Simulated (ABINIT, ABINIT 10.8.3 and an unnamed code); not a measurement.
## BaSnF6 (R-3): Bethe-Salpeter spectra with ABINIT

Aim: the absorption spectrum of BaSnF6 (R-3) with electron-hole interaction, and what each part of the kernel does.

Program: ABINIT 10.8.3 and the unnamed code. Level of theory: PBEsol and many-body steps on it, plane waves. Results are calculated unless marked as measured.

This is a report of a sequence of runs, with most program output left out.

### 1. Set-up

Symmetry: R-3, No. 148, trigonal system. The conventional cell has a = 7.403 Å, b = 7.403 Å, c = 7.406 Å, α = 90.00°, β = 90.00°, γ = 120.00°. Nearest to Ba lie 12 F at 2.80 to 2.93 Å. Nearest to Sn lie 6 F at 1.98 Å. F has 1 Sn at 1.98 Å and 2 Ba at 2.80 to 2.93 Å nearest. Farther neighbours and most contacts between anions are not listed.

The cell and positions are those that the Materials Project relaxed with its own functionals (PBE, PBE+U or r2SCAN), kept fixed. Spin-orbit coupling is left out unless a step names it.

### 2. Empty states on the mesh, 2×2×2 mesh, 98 bands

This step: ABINIT 10.8.3; DFT, PBEsol, plane waves, norm-conserving pseudopotentials.

The sums over transitions need many empty states on a uniform mesh; this step solves for them.

Contents of run.abi:

```
acell 3*1.0 Angstrom
rprim 
  3.701286472037 2.136938740979 2.468737320700
  -3.701286472037 2.136938740979 2.468737320700
  0.000000000000 -4.273877481957 2.468737320700
ntypat 3
znucl 56 50 9
natom 8
typat 1 2 3 3 3 3 3 3
xred 
  0.000000000000 0.000000000000 0.000000000000
  0.500000000000 0.500000000000 0.500000000000
  0.270237980000 0.163880790000 0.569378450000
  0.569378450000 0.270237980000 0.163880790000
  0.836119210000 0.430621550000 0.729762020000
  0.430621550000 0.729762020000 0.836119210000
  0.729762020000 0.836119210000 0.430621550000
  0.163880790000 0.569378450000 0.270237980000
pp_dirpath "pseudos"
pseudos "Ba.upf, Sn.upf, F.upf"
ecut 36
ngkpt 2 2 2
nshiftk 1
shiftk 0 0 0
kptopt 1
chksymbreak 0
iscf -2
irdden 1
istwfk *1
nband 98
nbdbuf 8
tolwfr 1e-09
nstep 60
prtvol 0
indata_prefix "in"
outdata_prefix "out"
tmpdata_prefix "tmp"
```

Launch:

```bash
$ OMP_NUM_THREADS=1 mpirun -n 4 abinit run.abi > log
```

This step gave:

```yaml
gap: 5.296 eV
k_of_the_valence_top: 0.5, 0, 0
k_of_the_conduction_bottom: 0, 0, 0
least_direct_gap: 5.308 eV
k_points_computed: 4
lowest_point_of_the_top_converged_band_above_the_valence_top: 35.94 eV
```

On this mesh the gap is 5.296 eV.

The density comes from a self-consistent run that is not shown.

### 3. Screening, 2×2×2 mesh, 90 bands, screening to 98 eV

The RPA dielectric matrix is built and inverted for each q.

This step: RPA screening on PBEsol, plane waves, norm-conserving pseudopotentials.

run.abi, as its differences from that of step 2:

```diff
@@ -26,10 +26,11 @@
 chksymbreak 0
-iscf -2
-irdden 1
 istwfk *1
-nband 98
-nbdbuf 8
-tolwfr 1e-09
-nstep 60
-prtvol 0
+occopt 1
+irdwfk 1
+optdriver 3
+nband 90
+ecuteps 3.6
+inclvkb 2
+awtr 1
+symchi 1
 indata_prefix "in"
```

This step gave:

| Property | Result |
| --- | --- |
| ε∞ with local fields, on this mesh, along the program's q direction | 2.408 |
| the same without local fields | 2.605 |
| plasma frequency | 27.87 eV |
| plane waves in the screening matrix | 243 |

Local fields lower ε∞ by 8 %. On a Γ-centred mesh this coarse the value itself is usually too large, while a short band sum pulls it down.

### 4. Self-energy, 2×2×2 mesh, 90 bands, screening to 98 eV

The self-energy is evaluated for the states that the input lists, and the levels follow from it, in one-shot runs by the linearised quasiparticle equation.

This step: G0W0 on PBEsol, plane waves, norm-conserving pseudopotentials.

run.abi, as its differences from that of step 3:

```diff
@@ -29,8 +29,17 @@
 irdwfk 1
-optdriver 3
+optdriver 4
 nband 90
+gwcalctyp 0
+ecutsigx 36
+symsigma 1
+nkptgw 2
+kptgw 
+  0.5000000000 0.0000000000 0.0000000000
+  0.0000000000 0.0000000000 0.0000000000
+bdgw 
+  32 35
+  31 36
 ecuteps 3.6
-inclvkb 2
-awtr 1
-symchi 1
+irdscr 1
+ppmodel 1
 indata_prefix "in"
```

Numbers from this step:

* G0W0 gap on the points computed: 9.036 eV
* starting gap on the mesh: 5.296 eV
* k of the valence top: 0.5, 0, 0
* k of the conduction bottom: 0, 0, 0
* least direct G0W0 gap on the computed points: 9.071 eV

The gap on the mesh goes from 5.30 eV to 9.04 eV, a correction of +3.74 eV.

The gap opens by 3.740 eV; the next steps shift the empty bands rigidly by 3.740 eV.

### 5. Excitons

Light makes an electron and a hole together. The Bethe-Salpeter equation adds their screened attraction and their exchange, in a window of bands around the gap.

This step: Bethe-Salpeter equation on PBEsol with a scissors shift, plane waves, norm-conserving pseudopotentials.

run.abi, as its differences from that of step 4:

```diff
@@ -29,17 +29,17 @@
 irdwfk 1
-optdriver 4
-nband 90
-gwcalctyp 0
-ecutsigx 36
-symsigma 1
-nkptgw 2
-kptgw 
-  0.5000000000 0.0000000000 0.0000000000
-  0.0000000000 0.0000000000 0.0000000000
-bdgw 
-  32 35
-  31 36
+optdriver 99
+bs_calctype 1
+mbpt_sciss 3.740 eV
+bs_loband 16
+nband 38
+bs_exchange_term 1
+bs_coulomb_term 11
+bs_coupling 0
+bs_algorithm 1
+bs_freq_mesh 0 15 0.1 eV
+zcut 0.15 eV
 ecuteps 3.6
+ecutwfn 18
+inclvkb 2
 irdscr 1
-ppmodel 1
 indata_prefix "in"
```

Numbers from this step:

| Item | Value |
| --- | --- |
| direct gap of the transition levels | 9.048 eV |
| transitions in the window | 720 |
| first strong exciton (over a fiftieth of the strongest listed) | 7.197 eV |
| lowest state | 6.878 eV |
| binding of the lowest state below the direct gap | 2.170 eV |
| Coulomb term of one mesh cell | 1.736 eV |

The binding is 1.3 times the screened Coulomb term of one mesh cell (1.74 eV), so it is not shown settled.

The lowest state lies at 6.878 eV, 2.170 eV under the direct gap.

Lines within 3 meV are set at the lowest of them, and the highest group, which the list may cut short, is left out. Lines of the exciton spectrum (strongest = 100):

| position (eV) | lines merged | oscillator strength, relative |
| --- | --- | --- |
| 6.878 | 1 | 0.2 |
| 7.197 | 2 | 100 |
| 7.259 | 2 | 8.7 |
| 7.353 | 1 | 0.0 |
| 7.720 | 2 | 11 |
| 7.752 | 1 | 80 |
| 7.940 | 2 | 0.1 |
| 7.997 | 1 | 0.1 |
| 8.218 | 1 | 0.2 |
| 8.342 | 2 | 10 |

The ε₂ has structure finer than the step of the table below, so its rows give means over 0.5 eV, whole bins alone (the curve runs from 0 to 15 eV). Peaks (eV: height): BSE 7.20: 2.21, 7.70: 1.80, 11.10: 4.91; no electron-hole interaction 9.10: 1.07, 11.00: 1.33, 13.50: 3.09; Kohn-Sham, no shift 5.40: 1.07, 7.30: 1.37, 9.80: 3.05.

Mean over the three Cartesian directions of q; broadening 0.15 eV; transition window only. Limits: finite bands, cutoff and mesh; exchange with frozen shells missing; no spin-orbit coupling; coarse k mesh; exciton not shown settled in the k mesh. ε₂ against photon energy; means over each step:

| photon energy (eV) | BSE | no electron-hole interaction | Kohn-Sham, no shift |
| --- | --- | --- | --- |
| 0.5 | 9.6e-4 | 4.9e-4 | 0.00157 |
| 1.0 | 0.00194 | 9.5e-4 | 0.00325 |
| 1.5 | 0.00302 | 0.00147 | 0.00513 |
| 2.0 | 0.00424 | 0.00204 | 0.00736 |
| 2.5 | 0.00564 | 0.00264 | 0.0102 |
| 3.0 | 0.00736 | 0.00329 | 0.0142 |
| 3.5 | 0.00955 | 0.00407 | 0.0203 |
| 4.0 | 0.0125 | 0.00495 | 0.0313 |
| 4.5 | 0.0166 | 0.00602 | 0.0595 |
| 5.0 | 0.0232 | 0.00735 | 0.252 |
| 5.5 | 0.0347 | 0.00900 | 0.709 |
| 6.0 | 0.0602 | 0.0112 | 0.542 |
| 6.5 | 0.150 | 0.0143 | 0.665 |
| 7.0 | 1.05 | 0.0189 | 1.02 |
| 7.5 | 1.36 | 0.0268 | 0.968 |
| 8.0 | 0.849 | 0.0436 | 0.721 |
| 8.5 | 0.414 | 0.105 | 0.709 |
| 9.0 | 0.345 | 0.631 | 2.10 |
| 9.5 | 0.845 | 0.581 | 2.71 |
| 10.0 | 1.11 | 0.509 | 2.80 |
| 10.5 | 0.992 | 0.872 | 2.26 |
| 11.0 | 3.64 | 1.10 | 1.30 |
| 11.5 | 2.56 | 0.835 | 0.649 |
| 12.0 | 1.53 | 0.557 | 0.477 |
| 12.5 | 0.929 | 1.42 | 0.221 |
| 13.0 | 0.825 | 2.48 | 0.312 |
| 13.5 | 0.574 | 2.86 | 0.207 |
| 14.0 | 0.439 | 2.53 | 0.0746 |
| 14.5 | 0.345 | 1.78 | 0.0644 |

### 6. Triplet (no exchange term)

run.abi, as its differences from that of step 5:

```diff
@@ -32,5 +32,5 @@
 mbpt_sciss 3.740 eV
-bs_loband 16
-nband 38
-bs_exchange_term 1
+bs_loband 17
+nband 35
+bs_exchange_term 0
 bs_coulomb_term 11
@@ -38,3 +38,3 @@
 bs_algorithm 1
-bs_freq_mesh 0 15 0.1 eV
+bs_freq_mesh 0 13 0.1 eV
 zcut 0.15 eV
```

The lowest triplet lies at 6.852 eV; without spin-orbit coupling triplets are dark, so no spectrum is read.

### 7. Beyond Tamm-Dancoff

run.abi, as its differences from that of step 6:

```diff
@@ -34,5 +34,5 @@
 nband 35
-bs_exchange_term 0
+bs_exchange_term 1
 bs_coulomb_term 11
-bs_coupling 0
+bs_coupling 1
 bs_algorithm 1
```

This step gave:

| Quantity | Value |
| --- | --- |
| direct gap of the transition levels | 9.048 eV |
| transitions in the window | 272 |
| lowest state | 6.91 eV |
| binding of the lowest state below the direct gap | 2.138 eV |
| Coulomb term of one mesh cell | 1.736 eV |

The binding is 1.2 times the screened Coulomb term of one mesh cell (1.74 eV), so it is not shown settled.

The lowest state lies at 6.910 eV, 2.138 eV under the direct gap.

The ε₂ has structure finer than the step of the table below, so its rows give means over 0.25 eV, whole bins alone (the curve runs from 0 to 13 eV). Peaks (eV: height): BSE 7.200: 1.83, 7.800: 1.50, 9.800: 1.01, 11.100: 2.33; no electron-hole interaction 9.100: 1.06, 11.000: 1.32, 11.500: 0.985; Kohn-Sham, no shift 5.400: 1.06, 7.300: 1.35, 7.800: 0.987, 9.300: 2.16.

Mean over the three Cartesian directions of q; broadening 0.15 eV; transition window only. Limits: finite bands, cutoff and mesh; exchange with frozen shells missing; no spin-orbit coupling; coarse k mesh; exciton not shown settled in the k mesh. Table of ε₂ by photon energy; means over each step:

| photon energy (eV) | BSE | no electron-hole interaction | Kohn-Sham, no shift |
| --- | --- | --- | --- |
| 0.25 | 3.4e-4 | 1.7e-4 | 6.3e-4 |
| 0.50 | 6.4e-4 | 3.4e-4 | 0.00126 |
| 0.75 | 9.8e-4 | 5.4e-4 | 0.00191 |
| 1.00 | 0.00134 | 7.1e-4 | 0.00258 |
| 1.25 | 0.00172 | 9.1e-4 | 0.00332 |
| 1.50 | 0.00209 | 0.00110 | 0.00412 |
| 1.75 | 0.00247 | 0.00129 | 0.00500 |
| 2.00 | 0.00292 | 0.00151 | 0.00598 |
| 2.25 | 0.00340 | 0.00172 | 0.00708 |
| 2.50 | 0.00391 | 0.00193 | 0.00838 |
| 2.75 | 0.00450 | 0.00218 | 0.00994 |
| 3.00 | 0.00513 | 0.00245 | 0.0118 |
| 3.25 | 0.00586 | 0.00277 | 0.0142 |
| 3.50 | 0.00673 | 0.00305 | 0.0173 |
| 3.75 | 0.00771 | 0.00339 | 0.0214 |
| 4.00 | 0.00887 | 0.00374 | 0.0274 |
| 4.25 | 0.0103 | 0.00416 | 0.0367 |
| 4.50 | 0.0120 | 0.00460 | 0.0530 |
| 4.75 | 0.0142 | 0.0051 | 0.0878 |
| 5.00 | 0.0169 | 0.00566 | 0.199 |
| 5.25 | 0.0206 | 0.00632 | 0.665 |
| 5.50 | 0.0257 | 0.00705 | 0.739 |
| 5.75 | 0.0332 | 0.00792 | 0.542 |
| 6.00 | 0.0449 | 0.00894 | 0.558 |
| 6.25 | 0.0652 | 0.0101 | 0.430 |
| 6.50 | 0.107 | 0.0116 | 0.700 |
| 6.75 | 0.218 | 0.0134 | 0.807 |
| 7.00 | 0.703 | 0.0157 | 1.02 |
| 7.25 | 1.57 | 0.0188 | 1.18 |
| 7.50 | 0.934 | 0.0229 | 0.855 |
| 7.75 | 1.23 | 0.0289 | 0.880 |
| 8.00 | 0.678 | 0.0383 | 0.652 |
| 8.25 | 0.364 | 0.0549 | 0.502 |
| 8.50 | 0.339 | 0.0913 | 0.536 |
| 8.75 | 0.308 | 0.207 | 1.32 |
| 9.00 | 0.234 | 0.687 | 1.96 |
| 9.25 | 0.303 | 0.724 | 2.12 |
| 9.50 | 0.545 | 0.549 | 1.80 |
| 9.75 | 0.947 | 0.552 | 1.45 |
| 10.00 | 0.862 | 0.435 | 1.21 |
| 10.25 | 0.715 | 0.713 | 0.708 |
| 10.50 | 0.629 | 0.810 | 0.440 |
| 10.75 | 0.912 | 1.02 | 0.246 |
| 11.00 | 1.86 | 1.18 | 0.123 |
| 11.25 | 2.16 | 0.842 | 0.0945 |
| 11.50 | 1.46 | 0.884 | 0.120 |
| 11.75 | 0.975 | 0.642 | 0.124 |
| 12.00 | 0.852 | 0.499 | 0.0960 |
| 12.25 | 0.719 | 0.545 | 0.0598 |
| 12.50 | 0.394 | 1.36 | 0.0395 |
| 12.75 | 0.258 | 1.97 | 0.0318 |

### 8. Dielectric constant by perturbation theory

This step: unnamed code; DFT, PBEsol, linear response to an electric field, plane waves, PAW.

The response to a uniform field gives ε∞, a yardstick for the screening that GW builds on its mesh.

Contents of input.yaml:

```yaml
crystal:
  lattice:
    - [3.701286472, 2.136938741, 2.4687373207]
    - [-3.701286472, 2.136938741, 2.4687373207]
    - [0.0, -4.273877482, 2.4687373207]
  atoms:
    - { symbol: Ba, position: [0.0, 0.0, 0.0] }
    - { symbol: Sn, position: [0.5, 0.5, 0.5] }
    - { symbol: F, position: [0.27023798, 0.16388079, 0.56937845] }
    - { symbol: F, position: [0.56937845, 0.27023798, 0.16388079] }
    - { symbol: F, position: [0.83611921, 0.43062155, 0.72976202] }
    - { symbol: F, position: [0.43062155, 0.72976202, 0.83611921] }
    - { symbol: F, position: [0.72976202, 0.83611921, 0.43062155] }
    - { symbol: F, position: [0.16388079, 0.56937845, 0.27023798] }
kpoints:
  mp_grid: { grid: [4, 4, 4] }
hamiltonian:
  xc: pbesol
scf:
  occupations: { method: fixed }
dielectric: {}
```

Launch:

```bash
$ dft run input.yaml --threads 4 --pin off --max-ram 5529MiB --backend cpu --events-out ev --progress --plain --runs-dir out
```

The job ended after 77 s (4 threads; peak memory 1.1 GiB).

The field response gives a mean ε∞ of 2.47, which the model screening below takes as its input.

### 9. Model screening

This step: ABINIT 10.8.3; Bethe-Salpeter equation on PBEsol with a scissors shift, plane waves, norm-conserving pseudopotentials.

run.abi, as its differences from that of step 7:

```diff
@@ -32,9 +32,9 @@
 mbpt_sciss 3.740 eV
-bs_loband 17
-nband 35
+bs_loband 16
+nband 38
 bs_exchange_term 1
-bs_coulomb_term 11
-bs_coupling 1
-bs_algorithm 1
-bs_freq_mesh 0 13 0.1 eV
+bs_coulomb_term 21
+bs_coupling 0
+bs_algorithm 2
+bs_freq_mesh 0 15 0.1 eV
 zcut 0.15 eV
@@ -43,3 +43,6 @@
 inclvkb 2
-irdscr 1
+mdf_epsinf 2.47
+irdden 1
+bs_haydock_niter 300
+bs_haydock_tol -0.02 0
 indata_prefix "in"
```

Launch:

```bash
$ OMP_NUM_THREADS=1 mpirun -n 4 abinit run.abi > log
```

Numbers from this step:

- direct gap of the transition levels: 9.048 eV
- transitions in the window: 720
- Coulomb term of one mesh cell: 1.690 eV

### 10. Empty states on the mesh, 4×4×4 mesh, 53 bands

This step: DFT, PBEsol, plane waves, norm-conserving pseudopotentials.

run.abi, as its differences from that of step 9:

```diff
@@ -21,28 +21,15 @@
 ecut 36
-ngkpt 2 2 2
+ngkpt 4 4 4
 nshiftk 1
-shiftk 0 0 0
-kptopt 1
+shiftk 0.11 0.21 0.31
+kptopt 3
 chksymbreak 0
+iscf -2
+irdden 1
 istwfk *1
-occopt 1
-irdwfk 1
-optdriver 99
-bs_calctype 1
-mbpt_sciss 3.740 eV
-bs_loband 16
-nband 38
-bs_exchange_term 1
-bs_coulomb_term 21
-bs_coupling 0
-bs_algorithm 2
-bs_freq_mesh 0 15 0.1 eV
-zcut 0.15 eV
-ecuteps 3.6
-ecutwfn 18
-inclvkb 2
-mdf_epsinf 2.47
-irdden 1
-bs_haydock_niter 300
-bs_haydock_tol -0.02 0
+nband 53
+nbdbuf 4
+tolwfr 1e-09
+nstep 60
+prtvol 0
 indata_prefix "in"
```

This step gave:

```yaml
gap: 5.413 eV
k_of_the_valence_top: 0.0275, 0.3025, 0.0775
k_of_the_conduction_bottom: 0.0275, 0.0525, 0.0775
least_direct_gap: 5.424 eV
k_points_computed: 64
lowest_point_of_the_top_converged_band_above_the_valence_top: 16.43 eV
```

On this mesh the gap is 5.413 eV.

### 11. Denser, shifted k mesh (4×4×4)

This step: Bethe-Salpeter equation on PBEsol with a scissors shift, plane waves, norm-conserving pseudopotentials.

run.abi, as its differences from that of step 10:

```diff
@@ -26,10 +26,23 @@
 chksymbreak 0
-iscf -2
+istwfk *1
+occopt 1
+irdwfk 1
+optdriver 99
+bs_calctype 1
+mbpt_sciss 3.740 eV
+bs_loband 16
+nband 39
+bs_exchange_term 1
+bs_coulomb_term 21
+bs_coupling 0
+bs_algorithm 2
+bs_freq_mesh 0 15 0.1 eV
+zcut 0.15 eV
+ecuteps 3
+ecutwfn 18
+inclvkb 2
+mdf_epsinf 2.47
 irdden 1
-istwfk *1
-nband 53
-nbdbuf 4
-tolwfr 1e-09
-nstep 60
-prtvol 0
+bs_haydock_niter 300
+bs_haydock_tol -0.02 0
 indata_prefix "in"
```

Numbers from this step:

```yaml
direct_gap_of_the_transition_levels: 9.164 eV
transitions_in_the_window: 6912
coulomb_term_of_one_mesh_cell: 0.8452 eV
```

### 12. Empty states on the mesh, 4×4×4 mesh, 53 bands

This step: DFT, PBEsol, plane waves, norm-conserving pseudopotentials.

run.abi, as its differences from that of step 11:

```diff
@@ -26,23 +26,10 @@
 chksymbreak 0
+iscf -2
+irdden 1
 istwfk *1
-occopt 1
-irdwfk 1
-optdriver 99
-bs_calctype 1
-mbpt_sciss 3.740 eV
-bs_loband 16
-nband 39
-bs_exchange_term 1
-bs_coulomb_term 21
-bs_coupling 0
-bs_algorithm 2
-bs_freq_mesh 0 15 0.1 eV
-zcut 0.15 eV
-ecuteps 3
-ecutwfn 18
-inclvkb 2
-mdf_epsinf 2.47
-irdden 1
-bs_haydock_niter 300
-bs_haydock_tol -0.02 0
+nband 53
+nbdbuf 4
+tolwfr 1e-09
+nstep 60
+prtvol 0
 indata_prefix "in"
```

This step gave:

* gap: 5.413 eV
* k of the valence top: 0.0275, 0.3025, 0.0775
* k of the conduction bottom: 0.0275, 0.0525, 0.0775
* least direct gap: 5.424 eV
* k points computed: 64
* lowest point of the top converged band, above the valence top: 16.43 eV

On this mesh the gap is 5.413 eV.

### 13. Denser, shifted k mesh (4×4×4)

This step: Bethe-Salpeter equation on PBEsol with a scissors shift, plane waves, norm-conserving pseudopotentials.

run.abi, as its differences from that of step 12:

```diff
@@ -26,10 +26,23 @@
 chksymbreak 0
-iscf -2
+istwfk *1
+occopt 1
+irdwfk 1
+optdriver 99
+bs_calctype 1
+mbpt_sciss 3.740 eV
+bs_loband 16
+nband 39
+bs_exchange_term 1
+bs_coulomb_term 21
+bs_coupling 0
+bs_algorithm 2
+bs_freq_mesh 0 15 0.1 eV
+zcut 0.15 eV
+ecuteps 3
+ecutwfn 18
+inclvkb 2
+mdf_epsinf 2.47
 irdden 1
-istwfk *1
-nband 53
-nbdbuf 4
-tolwfr 1e-09
-nstep 60
-prtvol 0
+bs_haydock_niter 300
+bs_haydock_tol -0.02 0
 indata_prefix "in"
```

Numbers from this step:

```
direct gap of the transition levels : 9.164 eV
transitions in the window           : 6912
Coulomb term of one mesh cell       : 0.8452 eV
```

(Continued in part 2 of 2.)

[Paths, hosts, dates, memory and timing lines, banners, echoed tables and standing remarks are left out of the program output.]

[Logs are printed without paths, hosts, clocks, repeated set-up lines and the standing remarks that a program may print on its own settings, such as how far it seeks lower states.]

[Runs of the session that timed out or met a known fault of the program may be left out.]

[Hosts, paths, dates, database ids (printed as entryN), source tags and the programs' standing remarks are cut or masked in the printed files.]

[G0W0 gaps are taken among the corrected bands and points alone; a level outside them can change the order at an edge.]

[Where the unnamed code stands beside ABINIT at settings called matched, ABINIT's density can come from a denser mesh and the files from another edition; pairs whose starting gaps differed by over 0.03 eV were left out, so agreement reads better than it is.]
